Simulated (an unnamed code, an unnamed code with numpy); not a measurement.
# ZnS: band edges against volume, part 3 of 3

How do the gap and the masses of ZnS follow its volume? The cell was relaxed beforehand at this level; its volume lies 0.7 % under that of the starting entry.

unnamed code; DFT r2SCAN, scalar-relativistic, plane waves, PAW; PAW set soft_1.

So far, gap on the ground-state mesh (eV): step 2 (tighter thresholds) 2.70; step 12 (band edges, V/V0 = 1.04) 2.52; step 14 (band edges, V/V0 = 0.94) 2.98; step 16 (band edges, V/V0 = 1.06) 2.43; step 18 (band edges, V/V0 = 0.91) 3.14.

The database entry behind the starting cell differs from later determinations by our own check (about 0.1 % short), so it need not match the best structure at ambient conditions.

### Step 19. Cell, V/V0 = 0.88

The cell differs from the one that the last finished run ended in (a 3.694 → 3.653 Å, b 3.694 → 3.653 Å, c 3.694 → 3.653 Å).

File input.yaml:

```yaml
crystal:
  lattice:
    - [0.0, 2.5829460659, 2.5829460659]
    - [2.5829460659, 0.0, 2.5829460659]
    - [2.5829460659, 2.5829460659, 0.0]
  atoms:
    - { symbol: Zn, position: [0.75, 0.75, 0.75] }
    - { symbol: S, position: [0.0, 0.0, 0.0] }
kpoints:
  mp_grid: { grid: [6, 6, 6] }
hamiltonian:
  xc: r2scan
  pseudopotentials: { kind: paw, paw: { folder: soft_1 } }
scf:
  occupations: { method: gaussian, width: 0.02 }
output:
  forces: true
  stress: true
  eigenvalues: true
```

Launch:

```bash
$ dft run input.yaml --threads 4 --pin off --max-ram 9216MiB --backend cpu --events-out ev --progress --plain --runs-dir out
```

Numbers of over 12 decimals in the logs are rounded to 6 here.

The log of the run:

```text
[...]
Crystal: 2 atoms, lattice volume = 34.465 Å³
Basis set: ecut = 500 eV, 893 PW (Γ), exchange–correlation on 108×108×108 points (64 copies of the dense FFT grid, shifted against one another)
Bands: 13, of which v1, the nominal top of the filled ones, is band 9 counted from 1 (8 counted from 0)
Symmetry: 24 space group operations
[...]
--- Band table (eV; the first three rows and the last of 16) ---
  k-point 0: bands = [... 5 lower, 0.9678, 7.4005, 7.4005, 7.4005, 10.7004, 14.0975, 14.0975, 14.0975]
  k-point 1: bands = [... 5 lower, 0.9648, 5.5483, 7.0809, 7.0809, 11.6920, 14.3305, 14.5833, 14.5833]
  k-point 2: bands = [... 5 lower, 0.9845, 2.9378, 6.5329, 6.5329, 11.6279, 14.7977, 14.7977, 16.2909]
  k-point 15: bands = [... 5 lower, 1.4512, 2.0903, 4.0174, 4.1634, 12.4381, 13.4108, 17.2921, 17.3367]
[key lines of the parts left out:]
SCF converged after 7 iterations
Free energy (F): -4233.277288 eV
Fermi energy:    9.050544 eV
P = ⅓ Tr σ = 13.1710 GPa (131.710 kbar)
```

Run time: 0.77 s. Hardware: 4 threads of Arm Neoverse V2, shared host; peak memory 0.39 GiB.

A gap read on the k-mesh alone can miss the band edges.

The pressure is 13.17 GPa.

### Step 20. Band edges, V/V0 = 0.88

input.yaml, the sections that differ from step 19:

```yaml
scf:
  occupations: { method: gaussian, width: 0.01 }
  n_extra_bands: 8
output:
  eigenvalues: true
  eigenstates:
    kpoints:
      - [0.0, 0.0, 0.0]
      - [0.0, 0.003288709, 0.003288709]
      - [0.003288709, 0.0, 0.003288709]
      - [0.003288709, 0.003288709, 0.0]
      - [0.002325468, 0.002325468, 0.004650937]
      - [-0.002325468, 0.002325468, 0.0]
      - [0.002325468, 0.004650937, 0.002325468]
      - [-0.002325468, 0.0, 0.002325468]
      [... 151 more points cut here ...]
checkpoint:
  read: start.run
  write: ck
  compress: false
  write_wavefunctions: false
  write_every: 100000
# crystal, kpoints, hamiltonian: as in step 19
```

The log of the run:

```text
[...]
Crystal: 2 atoms, lattice volume = 34.465 Å³
Basis set: ecut = 500 eV, 893 PW (Γ), exchange–correlation on 108×108×108 points (64 copies of the dense FFT grid, shifted against one another)
Bands: 17, of which v1, the nominal top of the filled ones, is band 9 counted from 1 (8 counted from 0)
Symmetry: 24 space group operations
[...]
k-points: 16 of 216 (time reversal used)
[...]
--- Band table (eV; the first three rows and the last of 16) ---
  k-point 0: bands = [... 5 lower, 0.9680, 7.4005, 7.4005, 7.4005, 10.7004, 14.0975, 14.0975, 14.0975, ... 4 higher]
  k-point 1: bands = [... 5 lower, 0.9650, 5.5483, 7.0809, 7.0809, 11.6919, 14.3304, 14.5833, 14.5833, ... 4 higher]
  k-point 2: bands = [... 5 lower, 0.9847, 2.9378, 6.5328, 6.5328, 11.6279, 14.7977, 14.7977, 16.2909, ... 4 higher]
  k-point 15: bands = [... 5 lower, 1.4514, 2.0903, 4.0173, 4.1633, 12.4381, 13.4108, 17.2920, 17.3366, ... 4 higher]
[key lines of the parts left out:]
SCF converged after 2 iterations
Free energy (F): -4233.277288 eV
Fermi energy:    9.050433 eV
```

Elapsed: 3 s, on 4 threads; peak memory 0.39 GiB.

Principal masses from central differences at 0.008 and 0.03 1/Å; none where several bands meet, where no mass tensor could be fitted or where the gap at the point is too small for a parabola. Band extrema:

```tsv
band	point	k1	k2	k3	valleys in the zone	degeneracy	E - E_VBM (eV)	direct gap there (eV)	m1 (m_e)	m2 (m_e)	m3 (m_e)	DOS mass of one valley (m_e)	conductivity mass (m_e)	non-parabolicity (1/eV)
conduction	Γ	0	0	0	1	1	3.3	3.3	0.213	0.213	0.213	0.213	0.213	-
valence	Γ	0	0	0	1	3	0	3.3	-	-	-	-	-	-
conduction	X	0	-0.5	-0.5	3	1	3.386	6.226	0.313	0.313	1.01	0.463	0.406	-
```

The gap is 3.300 eV, +605 meV against the first member of the series.

### Step 21. The series

This step: DFT r2SCAN, scalar-relativistic, plane waves, PAW; PAW set soft_1 (unnamed code with numpy post-processing).

Volume imposed; symmetry fixes shape and sites; hole masses are thermal values and scatter by a few per cent. Series, by row:

```tsv
V/V0	strain of the first free axis	strain of the second free axis	pressure (GPa)	volume (Å³/atom)	gap (eV)	VBM	CBM	electron conductivity mass (m_e)	hole conductivity mass (m_e)
0.88	-	-	13.17	17.23	3.3	Γ	Γ	0.213	0.696
0.91	-	-	9.03	17.82	3.138	Γ	Γ	0.208	0.723
0.94	-	-	5.52	18.41	2.984	Γ	Γ	0.203	0.752
0.96	-	-	3.48	18.8	2.885	Γ	Γ	0.2	0.77
0.98	-	-	1.65	19.19	2.788	Γ	Γ	0.196	0.788
1	-	-	0	19.58	2.695	Γ	Γ	0.193	0.805
1.02	-	-	-1.48	19.97	2.605	Γ	Γ	0.19	0.825
1.04	-	-	-2.82	20.37	2.517	Γ	Γ	0.187	0.842
1.06	-	-	-4.02	20.76	2.431	Γ	Γ	0.184	0.859
```

### Step 22. Outcome

```json
{
 "V/V0 = 0.88": "gap 3.300 eV, electron conductivity mass 0.213 mₑ, pressure 13.2 GPa",
 "V/V0 = 0.91": "gap 3.138 eV, electron conductivity mass 0.208 mₑ, pressure 9.0 GPa",
 "V/V0 = 0.94": "gap 2.984 eV, electron conductivity mass 0.203 mₑ, pressure 5.5 GPa",
 "V/V0 = 0.96": "gap 2.885 eV, electron conductivity mass 0.2 mₑ, pressure 3.5 GPa",
 "V/V0 = 0.98": "gap 2.788 eV, electron conductivity mass 0.196 mₑ, pressure 1.6 GPa",
 "V/V0 = 1": "gap 2.695 eV, electron conductivity mass 0.193 mₑ, pressure 0.0 GPa",
 "V/V0 = 1.02": "gap 2.605 eV, electron conductivity mass 0.19 mₑ, pressure -1.5 GPa",
 "V/V0 = 1.04": "gap 2.517 eV, electron conductivity mass 0.187 mₑ, pressure -2.8 GPa",
 "V/V0 = 1.06": "gap 2.431 eV, electron conductivity mass 0.184 mₑ, pressure -4.0 GPa"
}
```

A parabola through the 5 volumes nearest rest with the conduction minimum at Γ gives dE_g/dlnV = -4.60 eV at V/V0 = 1, and the pressures give a bulk modulus of 78 GPa there, so the gap moves by 59 meV/GPa. The structure type is kept, and no dislocations or phase changes relieve the strain. Masses in the series are curvatures where the edge is a single band and thermal averages where it is degenerate or crowded, so they are not all alike in kind. Semilocal functionals usually give gaps that are too small, and light masses that are too light along with them. Without spin–orbit coupling the valence top is threefold; the coupling would split off one band and change the heavy-hole masses. The PAW files were made for PBE, whichever functional acts on the valence electrons.

[Launcher and loader lines and one remark on files are left out of these logs.]

[Logs are printed without paths, hosts, clocks, repeated set-up lines and the standing remarks that a program may print on its own settings, such as how far it seeks lower states.]

[Hosts, paths, dates, database ids (printed as entryN), source tags and the programs' standing remarks are cut or masked in the printed files.]
